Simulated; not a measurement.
Consider EuSi, space group Cmcm.

Symmetry: Cmcm, No. 63, orthorhombic system. Conventional cell: a = 4.604 Å, b = 11.093 Å, c = 3.947 Å, α = 90.00°, β = 90.00°, γ = 90.00°. Nearest to Eu lie 7 Si at 3.15 to 3.25 Å. Nearest to Si lie 2 Si at 2.45 Å and 7 Eu at 3.15 to 3.25 Å. Farther neighbours are not listed.

```
Eu Si
1.0
     2.30182   -5.54670    0.00000
     2.30182    5.54670    0.00000
     0.00000    0.00000    7.89310
Eu Si
4 4
Cartesian
  2.3018 3.9735 0.9866
  2.3018 3.9735 4.9332
  2.3018 -3.9735 2.9599
  2.3018 -3.9735 6.9065
  2.3018 0.7219 0.9866
  2.3018 0.7219 4.9332
  2.3018 -0.7219 2.9599
  2.3018 -0.7219 6.9065
```

Computed with an electronic-structure code: PBEsol with U = 6 eV on Eu f; plane-wave spin-polarised DFT, collinear, default PAW files, self-consistent single point. Run with cutoff 420 eV, 8×8×4 k-mesh, Fermi-Dirac occupations, smearing width 0.1 eV, initial order antiferro q=(0,0,1/2) +-+-, supercell matrix ([1, 0, 0], [0, 1, 0], [0, 0, 2]), start orbitals atoms, starting moments 7 -7 7 -7 0 0 0 0 μB. Functional: PBEsol with U = 6 eV on Eu f. The cell is a computed entry of a database, at its computed volume; whether it is the phase that this substance takes at low temperature was not checked, so the results belong to this structure alone. The 4f shell is half filled, so it carries no orbital moment to first order.

Q: Give the site moment at this level of theory.

By Hund's rule a half-filled 4f shell holds seven parallel spins, so Eu carries about 7 μB. Opposed moments of equal size cancel, so the cell has no net moment. Symmetry leaves 2 kinds of site among the 8 atoms, and equivalent atoms carry values of equal size. Of the site moment by atom, the largest in size is 6.91 μB, on Eu1.

Site moment by atom:

| atom | site moment (μB) |
| --- | --- |
| Eu1 | 6.91 |
| Eu2 | -6.91 |
| Eu3 | 6.91 |
| Eu4 | -6.91 |
| Si5 | -0.01 |
| Si6 | 0.01 |
| Si7 | -0.01 |
| Si8 | 0.01 |

The run (SCF, PBEsol+U, spin-polarised, EuSi, 8 atoms, k-mesh 8×8×4, cutoff 420 eV) took 5.1 min on 2 threads of Arm Neoverse V1, shared host.

[Logs and program files are shortened in this print: banners, set-up blocks, solver, clock and traceback lines can be left out without a mark of their own.]

[Logs are printed without paths, hosts, clocks, repeated set-up lines and the standing remarks that a program may print on its own settings, such as how far it seeks lower states.]

[Hosts, paths, dates, database ids (printed as entryN), source tags and the programs' standing remarks are cut or masked in the printed files.]

[Where a cell is said to come from a database of computed structures, the database is the Materials Project.]
